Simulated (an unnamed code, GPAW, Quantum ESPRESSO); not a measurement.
# The (001) face of SrAlSi (slab Sr3Al4Si4): surface electronic structure

Wanted: the bands by layer, the work function or ionisation potential, and valence spectra of the (001) face of SrAlSi (slab Sr3Al4Si4).

Method: DFT, LDA, plane-wave PAW, default files, scalar-relativistic, in the first sound run; inputs show where later runs differ, in the unnamed code, Quantum ESPRESSO 7.5 and GPAW 26.7.0.

## (1) Starting point

The structure is hexagonal, space group P-6m2 (No. 187). The conventional cell has a = 4.250 Å, b = 4.250 Å, c = 4.779 Å, α = 90.00°, β = 90.00°, γ = 120.00°. Nearest to Sr lie 6 Si at 3.43 Å and 6 Al at 3.43 Å. Nearest to Si lie 3 Al at 2.45 Å and 6 Sr at 3.43 Å. Nearest to Al lie 3 Si at 2.45 Å and 6 Sr at 3.43 Å. Farther neighbours are not listed.

As a file:

```cif
data_structure
_symmetry_space_group_name_H-M 'P 1'
_symmetry_Int_Tables_number 1
_cell_length_a 4.2498
_cell_length_b 4.2498
_cell_length_c 4.7795
_cell_angle_alpha 90.000
_cell_angle_beta 90.000
_cell_angle_gamma 120.000
_cell_volume 74.76
loop_
_atom_site_label
_atom_site_type_symbol
_atom_site_fract_x
_atom_site_fract_y
_atom_site_fract_z
_atom_site_occupancy
Sr1 Sr 0.00000 0.00000 0.00000 1
Si2 Si 0.33333 0.66667 0.50000 1
Al3 Al 0.66667 0.33333 0.50000 1
```

## (2) The crystal that the slab is cut from

The crystal itself, as given and without relaxation, is the reference for what the surface changes.

Contents of input.yaml:

```yaml
crystal:
  lattice:
    - [4.2497802178, 0.0, 0.0]
    - [-2.1248901089, 3.6804176291, 0.0]
    - [0.0, 0.0, 4.77949609]
  atoms:
    - { symbol: Sr, position: [0.0, 0.0, 0.0] }
    - { symbol: Si, position: [0.3333333333, 0.6666666667, 0.5] }
    - { symbol: Al, position: [0.6666666667, 0.3333333333, 0.5] }
kpoints:
  mp_grid: { grid: [12, 12, 8] }
scf:
  occupations: { method: fermi_dirac, width: 0.05 }
  n_extra_bands: 12
hamiltonian:
  xc: lda
  pseudopotentials: { kind: paw }
output:
  forces: true
  stress: true
  efg: { contact_densities: true }
  dos:
    projected: true
    de: 0.05
    e_range: [-30, 12]
    nscf_kmesh: { grid: [18, 18, 12] }
```

Command:

```console
> dft run input.yaml --threads 4 --pin off --max-ram 12288MiB --backend cpu --events-out ev --progress --plain --runs-dir out
```

Numbers of over 12 decimals in the logs are rounded to 6 here.

Output:

```text
scf.n_extra_bands = 12 over 9 filled bands (N_el = 17.0): the run solves 21 bands
Sr: output.efg is read without spin–orbit coupling, which moves field gradients at and beside such atoms by some per cent and up to a factor of two; PAW files take it under magnetization.noncollinear and magnetization.spin_orbit
Engine: dft, x86_64-unknown-linux-gnu
Pseudopotentials: kind: paw
Pseudopotential: Sr, paw, valence charge 10, recommended cutoff 420 eV (normal), Sr.paw
Pseudopotential: Si, paw, valence charge 4, recommended cutoff 420 eV (normal), Si.paw
Pseudopotential: Al, paw, valence charge 3, recommended cutoff 420 eV (normal), Al.paw
Functional definition: SPW92
  exchange = slater_x
  correlation = pw_c
Crystal: 3 atoms, lattice volume = 74.756 Å³
Basis set: ecut = 420 eV, 1473 PW (Γ)
Bands: 21, of which v1, the nominal top of the filled ones, is band 9 counted from 1 (8 counted from 0)
Symmetry: 12 space group operations
Space group: P-6m2 (ITA 187), of the structure as read, at distance tolerance 4.2e-5 Å
k-points: 95 of 1152 (time reversal used)
Non-local potential: Sr, projectors of the file, l = 0: 3, l = 1: 2, l = 2: 2
Non-local potential: Si, projectors of the file, l = 0: 2, l = 1: 2, l = 2: 2
Non-local potential: Al, projectors of the file, l = 0: 2, l = 1: 2, l = 2: 1
PAW form: soft (Blöchl's): semilocal exchange-correlation on the pseudo side does not see the compensation charge
PAW frozen core: Sr, regenerated for the run's functional, and the local potential with it (the file was generated under x = pbe(κ = 0.804, μ = 0.219515), c = pbe(β = 0.066725))
PAW frozen core: Si, regenerated for the run's functional, and the local potential with it (the file was generated under x = pbe(κ = 0.804, μ = 0.219515), c = pbe(β = 0.066725))
PAW frozen core: Al, regenerated for the run's functional, and the local potential with it (the file was generated under x = pbe(κ = 0.804, μ = 0.219515), c = pbe(β = 0.066725))
PAW one-centre angular grid: Sr, 110 points (default); XC on 64 Gauss nodes
PAW one-centre angular grid: Si, 110 points (default); XC on 64 Gauss nodes
PAW one-centre angular grid: Al, 110 points (default); XC on 64 Gauss nodes
Initial density: superposition of atomic densities (neutral atoms: chi_scale 0, normalization atom), corrected by the library's trained network
Initial wavefunctions: pseudopotential atomic-orbital guess
Functional: x = slater, c = lda
SCF iter   1: F=—  HF=-4567.159747 eV  |F-HF|=—  |Δ(HF+E_count)|=         —  Δρ=5.06e-3  dr2=2.70e-2  ethr=1.77e-3  ⟨swp⟩=7.3  Hψ=13552  notcnv=0  defer=132
preconditioner: auto → none  [metal: Δε(μ)=0.069 eV  Ē_g=9.516 eV  σ=0.050 eV  W_gap=0.33  n_scr=8 (ndim 8)  ℏωp=12.9 eV  f_vac=0.000  D(μ)=1.15/eV (n_scr^D=2)  sad-step TF]
SCF iter   2: F=—  HF=-4567.155875 eV  |F-HF|=—  |Δ(HF+E_count)|=   3.87e-3  Δρ=3.09e-3  dr2=1.32e-2  ethr=1.59e-4  ⟨swp⟩=1.4  Hψ=2856  notcnv=0  defer=241
SCF iter   3: F=—  HF=-4567.154583 eV  |F-HF|=—  |Δ(HF+E_count)|=   1.29e-3  Δρ=1.46e-3  dr2=5.50e-3  ethr=7.77e-5  ⟨swp⟩=2.8  Hψ=3030  notcnv=0  defer=241
SCF iter   4: F=—  HF=-4567.152628 eV  |F-HF|=—  |Δ(HF+E_count)|=   1.96e-3  Δρ=3.88e-4  dr2=2.44e-4  ethr=3.23e-5  ⟨swp⟩=2.1  Hψ=1838  notcnv=0  defer=241
SCF iter   5: F=—  HF=-4567.152548 eV  |F-HF|=—  |Δ(HF+E_count)|=   7.97e-5  Δρ=1.03e-4  dr2=2.61e-5  ethr=1.44e-6  ⟨swp⟩=2.6  Hψ=2239  notcnv=0  defer=241
SCF iter   6: F=—  HF=-4567.152544 eV  |F-HF|=—  |Δ(HF+E_count)|=   3.91e-6  Δρ=3.52e-5  dr2=3.23e-6  ethr=1.54e-7  ⟨swp⟩=1.3  Hψ=1951  notcnv=0  defer=349
SCF iter   7: F=—  HF=-4567.152543 eV  |F-HF|=—  |Δ(HF+E_count)|=   1.13e-6  Δρ=1.00e-5  dr2=2.54e-7  ethr=1.90e-8  ⟨swp⟩=1.9  Hψ=1797  notcnv=0  defer=356
SCF iter   8: F=-4567.152543 eV  HF=-4567.152543 eV  |F-HF|=4.95e-10  |Δ(HF+E_count)|=   8.80e-8  Δρ=8.13e-7  dr2=6.45e-10  ethr=5.88e-10  ⟨swp⟩=11.2  Hψ=11291  notcnv=0
SCF 1 converged in 8 iterations: F = -4567.152543 eV  dr2 = 6.45e-10
  greatest PAW one-centre occupation: 0.986 electrons in one spin orbital (limit 2), on the Sr atom at site 0 (counted from 0), in its partial waves of l = 0
NSCF: frozen V_eff on 259 k-points
SCF converged after 8 iterations
Free energy (F): -4567.152543 eV
Harris-Foulkes:  -4567.152543 eV  (|F-HF|=4.95e-10)
Internal energy: -4567.142685 eV  (E = F + TS)
E sigma→0 (E₀):  -4567.147614 eV
Entropy (-TS):   -0.009858 eV (-3.286 meV/atom)
Fermi energy:    7.059211 eV
--- Per-component energies (eV) ---
  E_band       = -90.795051
  E_kinetic    = 307.267354
  E_local      = -709.511211  (includes V_loc(G=0)·N_el)
  E_nonlocal   = 243.656743
  E_hartree    = 177.497128
  E_xc         = -264.749953
  E_vxc        = -236.983953  (∫ρ·V_xc dr)
  E_paw        = -3526.528853  (= ΣΔE_a)
  E_vpaw       = -50.218482  (= ΣTr[D̂ρ^β])
  E_aug_tail   = 0.000000  (compensation charges beyond the density's cutoff)
  E_ewald      = -795.208076
  E_core_change = 0.434183  (= ΣΔE_core)
  E_smearing   = -0.009858  (= −TS)
  E_closure    = -0.000000  (closes the sum)
  Σ components = -4567.152543   (vs F -4567.152543, Δ=0.00e0)
--- Forces (eV/Å), atoms counted from 1 ---
  atom   1  Sr     0.00000000    -0.00000000     0.00000000
  atom   2  Si     0.00000000    -0.00000000     0.00000000
  atom   3  Al    -0.00000000     0.00000000     0.00000000
  max |Σ_I F_I| component: 6.48e-17 eV/Å
--- Stress (GPa, compression-positive) ---
       -2.718106       0.000000       0.000000
        0.000000      -2.718106       0.000000
        0.000000       0.000000      -3.380635
  P = ⅓ Tr σ = -2.9389 GPa (-29.389 kbar)
--- PAW observables at the nuclei: V_zz in 10²¹ V/m², potentials from the cell's mean, atoms counted from 1 ---
  atom   1  Sr V_zz =    +1.492791   η = 0.0000   by run symmetry: allowed
            electrostatic potential = -5507.820169 V   contact ρ = 399267.206549 e/Å³
  atom   2  Si V_zz =    +0.464640   η = 0.0000   by run symmetry: allowed
            electrostatic potential = -1359.708180 V   contact ρ = 12692.878834 e/Å³
  atom   3  Al V_zz =    +0.947713   η = 0.0000   by run symmetry: allowed
            electrostatic potential = -1228.988055 V   contact ρ = 9985.628580 e/Å³
--- Band table (eV; the first three rows and the last of 95) ---
  k-point 0: bands = [... 5 lower, 5.3232, 5.7294, 5.7294, 6.5920, 7.8619, 9.4738, 9.4738, 11.1809, ... 8 higher]
  k-point 1: bands = [... 5 lower, 4.6658, 5.7729, 5.7729, 7.2848, 7.9592, 9.1572, 9.1572, 11.0628, ... 8 higher]
  k-point 2: bands = [... 5 lower, 3.7698, 5.8856, 5.8856, 7.9928, 8.5456, 8.6943, 8.6943, 10.3488, ... 8 higher]
  k-point 94: bands = [... 5 lower, 1.2255, 3.6007, 5.4580, 6.2131, 9.0912, 11.0176, 11.5307, 11.9867, ... 8 higher]
```

Run time: 5.2 s. Hardware: 4 threads of Intel Xeon 6975P-C (Granite Rapids), shared host; peak memory 0.58 GiB; 19 s of CPU time.

This step gave:

* free energy: -4567.1525 eV
* energy at zero smearing: -4567.1476 eV
* smearing term TS: 0.009858 eV
* Fermi energy: 7.059 eV
* symmetry operations: 12
* pressure: -2.939 GPa
* zero of energy: Fermi level
* share of occupied states in no projected shell: 0.0225 of the occupied states in the window
* DOS at the Fermi level: 1.388 states/eV/cell

Simulated valence spectra by photon energy, shown to 13 eV, since a deeper line would dwarf them at some energies; the 100 % can be that line's tail at the edge; this run's widths, added to any smearing of the DOS itself: Gaussian 0.6 eV, Lorentzian 0.1 eV plus 0.08 an eV of depth. Table of intensity by binding energy, zero at the Fermi level; values in % of the maximum within 13 eV:

| binding energy (eV) | 21.2 eV | 40.8 eV | 400 eV | 1486.7 eV | 5950 eV |
| --- | --- | --- | --- | --- | --- |
| -1.0 | 2.24 | 2.92 | 3.10 | 3.64 | 3.27 |
| -0.5 | 10.6 | 6.80 | 7.33 | 6.64 | 5.03 |
| 0.0 | 74.0 | 34.7 | 37.8 | 27.8 | 16.9 |
| 0.5 | 86.5 | 47.9 | 49.5 | 34.0 | 19.8 |
| 1.0 | 46.6 | 42.5 | 42.1 | 25.5 | 13.4 |
| 1.5 | 70.5 | 84.8 | 85.1 | 46.8 | 21.0 |
| 2.0 | 67.9 | 97.5 | 97.3 | 55.8 | 29.2 |
| 2.5 | 49.9 | 81.0 | 81.2 | 51.3 | 32.0 |
| 3.0 | 37.5 | 65.2 | 66.4 | 46.4 | 33.2 |
| 3.5 | 26.7 | 49.3 | 51.6 | 40.1 | 31.6 |
| 4.0 | 18.9 | 36.6 | 40.2 | 35.7 | 30.1 |
| 4.5 | 16.4 | 32.7 | 37.7 | 36.9 | 31.8 |
| 5.0 | 19.2 | 38.8 | 45.5 | 45.8 | 39.5 |
| 5.5 | 22.4 | 45.1 | 53.3 | 53.9 | 46.6 |
| 6.0 | 14.0 | 29.6 | 35.2 | 37.5 | 33.3 |
| 6.5 | 6.08 | 15.5 | 18.8 | 23.2 | 22.0 |
| 7.0 | 5.79 | 17.0 | 21.5 | 28.7 | 28.3 |
| 7.5 | 11.5 | 33.1 | 43.7 | 57.9 | 57.5 |
| 8.0 | 19.2 | 54.0 | 72.6 | 95.5 | 95.2 |
| 8.5 | 18.7 | 52.6 | 71.2 | 95.1 | 95.8 |
| 9.0 | 14.0 | 40.4 | 54.9 | 75.7 | 77.5 |
| 9.5 | 8.08 | 25.8 | 34.4 | 49.8 | 51.7 |
| 10.0 | 3.77 | 15.5 | 19.6 | 30.6 | 32.0 |
| 10.5 | 1.93 | 11.8 | 13.8 | 23.7 | 24.7 |
| 11.0 | 1.20 | 11.0 | 12.4 | 22.7 | 23.7 |
| 11.5 | - | 11.6 | 12.6 | 24.1 | 25.3 |
| 12.0 | - | 12.9 | 13.8 | 27.2 | 28.5 |
| 12.5 | - | 15.0 | 15.9 | 31.8 | 33.4 |

Recipe: projected DOS times atomic cross section and asymmetry factor (linear light, 54.7° from the polarisation), occupied states only, Fermi edge at 300 K, a Lorentzian width of 0.1 eV growing by 0.08 eV per eV of binding energy, and a resolution of 0.6 eV. Curves are cut 10 eV under the photon energy, above any shell that the free atom's threshold puts out of reach, or at the lower edge of the window: 11.2 eV at 21.2 eV, 19 eV at 40.8 eV, 19 eV at 400 eV, 19 eV at 1486.7 eV and 19 eV at 5950 eV. Matrix elements of the solid and inelastic losses aren't modelled, nor non-dipole terms, which matter above 3 keV.

Share of each shell in the spectrum's area (%), by photon energy:

| shell | 21.2 eV | 40.8 eV | 400 eV | 1486.7 eV | 5950 eV |
| --- | --- | --- | --- | --- | --- |
| Sr 4p | 0.0 | 74.6 | 72.8 | 86.5 | 89.2 |
| Si 3s | 8.7 | 5.0 | 7.3 | 5.8 | 5.7 |
| Si 3p | 27.4 | 10.2 | 9.9 | 2.6 | 0.7 |
| Al 3s | 8.0 | 3.1 | 3.9 | 2.9 | 2.7 |
| Al 3p | 9.2 | 5.3 | 3.6 | 0.9 | 0.2 |
| Sr 4d* | 45.5 | 1.5 | 1.8 | 0.7 | 0.2 |

Cross sections used, in Mb an electron:

| shell | 21.2 eV | 40.8 eV | 400 eV | 1486.7 eV | 5950 eV |
| --- | --- | --- | --- | --- | --- |
| Sr 4p | - | 0.63 | 0.017 | 0.0018 | 5.6e-5 |
| Si 3s | 0.13 | 0.19 | 0.0078 | 5.3e-4 | 1.6e-5 |
| Si 3p | 0.15 | 0.14 | 0.0038 | 8.8e-5 | 7.5e-7 |
| Al 3s | 0.15 | 0.15 | 0.0054 | 3.5e-4 | 1.0e-5 |
| Al 3p | 0.070 | 0.10 | 0.0019 | 4.0e-5 | 3.1e-7 |
| Sr 4d* | 2.5 | 0.21 | 0.0073 | 2.4e-4 | 1.8e-6 |

At the Fermi level the DOS is 1.39 states/eV a cell.

## (3) Relaxing the atoms

System of this step: Sr3Al4Si4. The cell holds 11 atoms: 4 Al, 4 Si and 3 Sr. Cell: a = 4.250 Å, b = 4.250 Å, c = 28.338 Å, α = 90.0°, β = 90.0°, γ = 120.0°. It derives from SrAlSi. How the cell was made: not stoichiometric; both faces alike. Regions: L1, 2 atoms (1 Al and 1 Si); L2, 1 atom (1 Sr); L3, 2 atoms (1 Si and 1 Al); mid, 1 atom (1 Sr); rest, 5 atoms (2 Al, 2 Si and 1 Sr). Vacuum lies along c.

The cut or typed positions aren't at rest, and spectra shift with geometry, so the relaxation comes first. 5 atoms are held to stand for the bulk.

Contents of input.yaml:

```yaml
crystal:
  lattice:
    - [4.2497802178, 0.0, 0.0]
    - [-2.1248901089, 3.6804176291, 0.0]
    - [0.0, 0.0, 28.33848827]
  atoms:
    - { symbol: Al, position: [0.333333333, 0.666666667, 0.752986118] }
    - { symbol: Si, position: [0.666666667, 0.333333333, 0.752986118] }
    - { symbol: Sr, position: [0.0, 0.0, 0.668657412] }
    - { symbol: Al, position: [0.333333333, 0.666666667, 0.584328706] }
    - { symbol: Si, position: [0.666666667, 0.333333333, 0.584328706] }
    - { symbol: Sr, position: [0.0, 0.0, 0.5] }
    - { symbol: Al, position: [0.333333333, 0.666666667, 0.415671294] }
    - { symbol: Si, position: [0.666666667, 0.333333333, 0.415671294] }
    - { symbol: Sr, position: [0.0, 0.0, 0.331342588] }
    - { symbol: Al, position: [0.333333333, 0.666666667, 0.247013882] }
    - { symbol: Si, position: [0.666666667, 0.333333333, 0.247013882] }
kpoints:
  mp_grid: { grid: [12, 12, 1] }
scf:
  occupations: { method: fermi_dirac, width: 0.05 }
  n_extra_bands: 10
hamiltonian:
  xc: lda
  pseudopotentials: { kind: paw }
output:
  forces: true
  write_potential: true
  volumetric_format: []
relax:
  f_tol: 0.03
  max_steps: 45
  constraints: [{ sites: [3, 4, 5, 6, 7] }]
```

Output:

```text
[...]
Crystal: 11 atoms, lattice volume = 443.241 Å³
Basis set: ecut = 420 eV, 8633 PW (Γ)
Bands: 39, of which v1, the nominal top of the filled ones, is band 29 counted from 1 (28 counted from 0)
Symmetry: 12 space group operations
[...]
k-points: 19 of 144 (time reversal used)
[...]
SCF iter   1: F=—  HF=-14821.245424 eV  |F-HF|=—  |Δ(HF+E_count)|=         —  Δρ=4.25e-3  dr2=9.88e-1  ethr=1.77e-3  ⟨swp⟩=14.6  Hψ=5313  notcnv=0  defer=8
[...]
SCF iter   6: F=-14821.149114 eV  HF=-14821.149115 eV  |F-HF|=1.61e-6  |Δ(HF+E_count)|=   6.08e-6  Δρ=1.80e-5  dr2=3.37e-6  ethr=3.88e-8  ⟨swp⟩=14.8  Hψ=8119  notcnv=0
SCF 1 converged in 6 iterations: F = -14821.149114 eV  dr2 = 3.37e-6
[...]
relax step   1: F+E_penalty+E_count = -14821.14911367 eV  Δ(F+E_penalty+E_count) = +0.000e0 eV  max|allowed force component| = 5.384e-1 eV/Å  Δτ_max = 0.0000 Å  (6 SCF iters, dr2 threshold 2.25e-5 eV, accepted)
[...]
iter 1 solved again at ethr=7.73e-4 eV; its pass at ethr=3.10e-3 eV (dr2=4.48e-1 eV) is discarded
[...]
SCF iter   5: F=-14821.281672 eV  HF=-14821.281672 eV  |F-HF|=1.45e-7  |Δ(HF+E_count)|=   5.06e-6  Δρ=2.82e-5  dr2=4.94e-6  ethr=3.12e-8  ⟨swp⟩=15.1  Hψ=8364  notcnv=0
SCF 2 converged in 5 iterations: F = -14821.281672 eV  dr2 = 4.94e-6
[...]
relax step   2: F+E_penalty+E_count = -14821.28167163 eV  Δ(F+E_penalty+E_count) = -1.326e-1 eV  max|allowed force component| = 2.428e-1 eV/Å  Δτ_max = 0.1914 Å  (5 SCF iters, dr2 threshold 1.81e-5 eV, accepted)
[...]
SCF iter   6: F=-14821.319043 eV  HF=-14821.319043 eV  |F-HF|=1.67e-7  |Δ(HF+E_count)|=   6.00e-7  Δρ=6.53e-6  dr2=4.38e-7  ethr=6.35e-9  ⟨swp⟩=13.3  Hψ=6904  notcnv=0
SCF 3 converged in 6 iterations: F = -14821.319043 eV  dr2 = 4.38e-7
relax step   3: F+E_penalty+E_count = -14821.31904293 eV  Δ(F+E_penalty+E_count) = -3.737e-2 eV  max|allowed force component| = 7.988e-2 eV/Å  Δτ_max = 0.1387 Å  (6 SCF iters, dr2 threshold 3.69e-6 eV, accepted)
SCF iter   1: F=—  HF=-14821.323144 eV  |F-HF|=—  |Δ(HF+E_count)|=         —  Δρ=4.75e-4  dr2=9.46e-3  ethr=1.29e-4  ⟨swp⟩=3.1  Hψ=1595  notcnv=0  defer=41
[...]
SCF iter   6: F=-14821.321728 eV  HF=-14821.321728 eV  |F-HF|=4.40e-8  |Δ(HF+E_count)|=   1.87e-8  Δρ=1.63e-6  dr2=5.27e-8  ethr=1.72e-10  ⟨swp⟩=11.8  Hψ=5948  notcnv=0
SCF 4 converged in 6 iterations: F = -14821.321728 eV  dr2 = 5.27e-8
relax step   4: F+E_penalty+E_count = -14821.32172762 eV  Δ(F+E_penalty+E_count) = -2.685e-3 eV  max|allowed force component| = 5.997e-3 eV/Å  Δτ_max = 0.0320 Å  (6 SCF iters, accepted)
NSCF: frozen V_eff on 19 k-points
the band table was solved once a step of the walk had ended and its energy, with any forces and stress, was formed, with the checks that follow a solve (5047 applications of the Hamiltonian). They found nothing against the state; the energy, forces and stress were not computed again (output.eigenvalues in the input reference)
WARN: The output density's exchange-correlation potential varies sharply where the density is thin. Do not read a vacuum level from v_tot or v_xc, or from such a field of the output density. On a cell that repeats whose density bears no net charge and no dipole along the vacuum's axis use v_es (v_loc + v_h of the components); under efield.dipole_correction with no amplitude use v_es + v_field, which holds any externa [...]
SCF converged after 6 iterations
Free energy (F): -14821.321728 eV
[...]
Internal energy: -14821.291182 eV  (E = F + TS)
E sigma→0 (E₀):  -14821.306455 eV
Entropy (-TS):   -0.030546 eV (-2.777 meV/atom)
Fermi energy:    2.079201 eV
[...]
--- Forces (eV/Å), atoms counted from 1 ---
  atom   1  Al     0.00000000    -0.00000000     0.00510141
  atom   2  Si     0.00000000     0.00000000    -0.00599697
  atom   3  Sr     0.00000000     0.00000000     0.00186973
  atom   4  Al     0.00000000    -0.00000000    -0.11140883
  atom   5  Si     0.00000000     0.00000000    -0.13832564
  atom   6  Sr     0.00000000     0.00000000     0.00000000
  atom   7  Al     0.00000000    -0.00000000     0.11140883
  atom   8  Si     0.00000000     0.00000000     0.13832564
  atom   9  Sr     0.00000000     0.00000000    -0.00186973
  atom  10  Al     0.00000000    -0.00000000    -0.00510141
  atom  11  Si     0.00000000     0.00000000     0.00599697
  max |Σ_I F_I| component: 2.08e-16 eV/Å
--- Band table (eV; the first three rows and the last of 19) ---
  k-point 0: bands = [... 25 lower, 1.6351, 1.6454, 1.6454, 2.4720, 3.0641, 3.1331, 3.4889, 3.4889, ... 6 higher]
  k-point 1: bands = [... 25 lower, 1.1000, 1.5131, 1.5145, 2.5928, 3.2303, 3.4213, 3.7061, 3.7787, ... 6 higher]
  k-point 2: bands = [... 25 lower, 0.7611, 1.2495, 1.2500, 2.5485, 2.9569, 3.4094, 3.6441, 3.7756, ... 6 higher]
  k-point 18: bands = [... 25 lower, 0.8760, 1.4004, 1.7349, 1.8344, 1.8824, 2.7939, 2.8764, 4.5503, ... 6 higher]
--- Relaxed structure (4 steps of the walk, 4 accepted, 0 SCFs on fresh bases) ---
  F+E_penalty+E_count = -14821.32172762 eV   max|allowed force component| = 5.997e-3 eV/Å
  atoms:
    - { symbol: Al, position: [0.333333, 0.666667, 0.752748] }
    - { symbol: Si, position: [0.666667, 0.333333, 0.742465] }
    - { symbol: Sr, position: [0, 0, 0.668280] }
    - { symbol: Al, position: [0.333333, 0.666667, 0.584328706] }
    - { symbol: Si, position: [0.666667, 0.333333, 0.584328706] }
    - { symbol: Sr, position: [0.0, 0.0, 0.5] }
    - { symbol: Al, position: [0.333333, 0.666667, 0.415671294] }
    - { symbol: Si, position: [0.666667, 0.333333, 0.415671294] }
    - { symbol: Sr, position: [0, 0, 0.331720] }
    - { symbol: Al, position: [0.333333, 0.666667, 0.247252] }
    - { symbol: Si, position: [0.666667, 0.333333, 0.257535] }
```

It took 15 s on 4 threads; peak memory 0.93 GiB; 56 s of CPU time.

The steps of the relaxation:

| step | energy less that of the first step (eV) | largest force component (eV/Å) |
| --- | --- | --- |
| 1 | 0.0000 | 0.5384 |
| 2 | -0.1326 | 0.2428 |
| 3 | -0.1699 | 0.0799 |
| 4 | -0.1726 | 0.0060 |

The run keeps the 12 symmetry operations that it works with, so distortions that break them were not tested.

The atoms that moved most (Å):

| atom | dx | dy | dz | length |
| --- | --- | --- | --- | --- |
| Si11 | 0.000 | 0.000 | 0.298 | 0.298 |
| Si2 | 0.000 | 0.000 | -0.298 | 0.298 |
| Sr9 | 0.000 | 0.000 | 0.011 | 0.011 |
| Sr3 | 0.000 | 0.000 | -0.011 | 0.011 |
| Al10 | 0.000 | 0.000 | 0.007 | 0.007 |
| Al1 | 0.000 | 0.000 | -0.007 | 0.007 |

Numbers from this step:

```
free energy               : -14821.3217 eV
energy at zero smearing   : -14821.3065 eV
smearing term TS          : 0.03055 eV
Fermi energy              : 2.079 eV
work function, upper face : 4.765 eV
work function, lower face : 4.765 eV
```

The relaxation ends 16 meV an atom lower, with a largest force component of 0.0060 eV/Å on the free atoms.

[end of part 1 of 7]

[Logs are printed without paths, hosts, clocks, repeated set-up lines and the standing remarks that a program may print on its own settings, such as how far it seeks lower states.]

[Hosts, paths, dates, database ids (printed as entryN), source tags and the programs' standing remarks are cut or masked in the printed files.]

[Maps of the electrostatic potential energy from the unnamed code leave out the sawtooth potential of an applied field or a dipole correction, so their vacuum need not be flat; work functions include it.]
